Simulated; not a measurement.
Consider NiH2O2, space group P-3m1.

It takes space group P-3m1 (No. 164, trigonal). The conventional cell has a = 3.127 Å, b = 3.127 Å, c = 4.606 Å, α = 90.00°, β = 90.00°, γ = 120.00°. Ni has 6 O at 2.06 Å nearest. Nearest to H lie 1 O at 1.10 Å. O has 1 H at 1.10 Å and 3 Ni at 2.06 Å nearest. Farther neighbours and most contacts between anions are not listed.

```xyz
5
Lattice="3.1268 0.0000 0.0000 -1.5634 2.7079 0.0000 0.0000 0.0000 4.6060" Properties=species:S:1:pos:R:3 pbc="T T T"
Ni    0.0000    0.0000    0.0000
H     0.0000    1.8053    2.0897
H     1.5634    0.9026    2.5163
O     0.0000    1.8053    0.9917
O     1.5634    0.9026    3.6143
```

Level of theory: PBEsol with U = 4.8 eV on Ni d; plane-wave spin-polarised DFT, collinear, default PAW files, self-consistent single point. Run with cutoff 420 eV, 10×10×6 k-mesh, Fermi-Dirac occupations, smearing width 0.1 eV, initial order ferro +, supercell matrix ([1, 0, 0], [0, 1, 0], [0, 0, 1]), start orbitals atoms, PAW set soft 2, starting moments 2 0 0 0 0 μB. The run is spin-polarised. Functional: PBEsol with U = 4.8 eV on Ni d. The cell is a database entry; whether it is the phase that this substance takes at low temperature was not checked, so the results belong to this structure alone.

Question: Predict the site moment.

The site moments add up to 1.82 μB, near the cell's 2.00 μB; the rest lies between the atoms. Symmetry leaves 3 kinds of site among the 5 atoms, and equivalent atoms carry values of equal size. Of the site moment by atom, the largest in size is 1.67 μB, on Ni1.

Site moment by atom:

```tsv
atom	site moment (μB)
Ni1	1.67
H2	0.00
H3	0.00
O4	0.07
O5	0.07
```

Run time: 2.7 s on 4 threads of Arm Neoverse V1, shared host (SCF, PBEsol+U, spin-polarised, NiH2O2, 5 atoms, k-mesh 10×10×6, cutoff 420 eV).

[Logs and program files are shortened in this print: banners, set-up blocks, solver, clock and traceback lines can be left out without a mark of their own.]

[Logs are printed without paths, hosts, clocks, repeated set-up lines and the standing remarks that a program may print on its own settings, such as how far it seeks lower states.]

[Hosts, paths, dates, database ids (printed as entryN), source tags and the programs' standing remarks are cut or masked in the printed files.]

[Where a cell is said to come from a database of computed structures, the database is the Materials Project.]
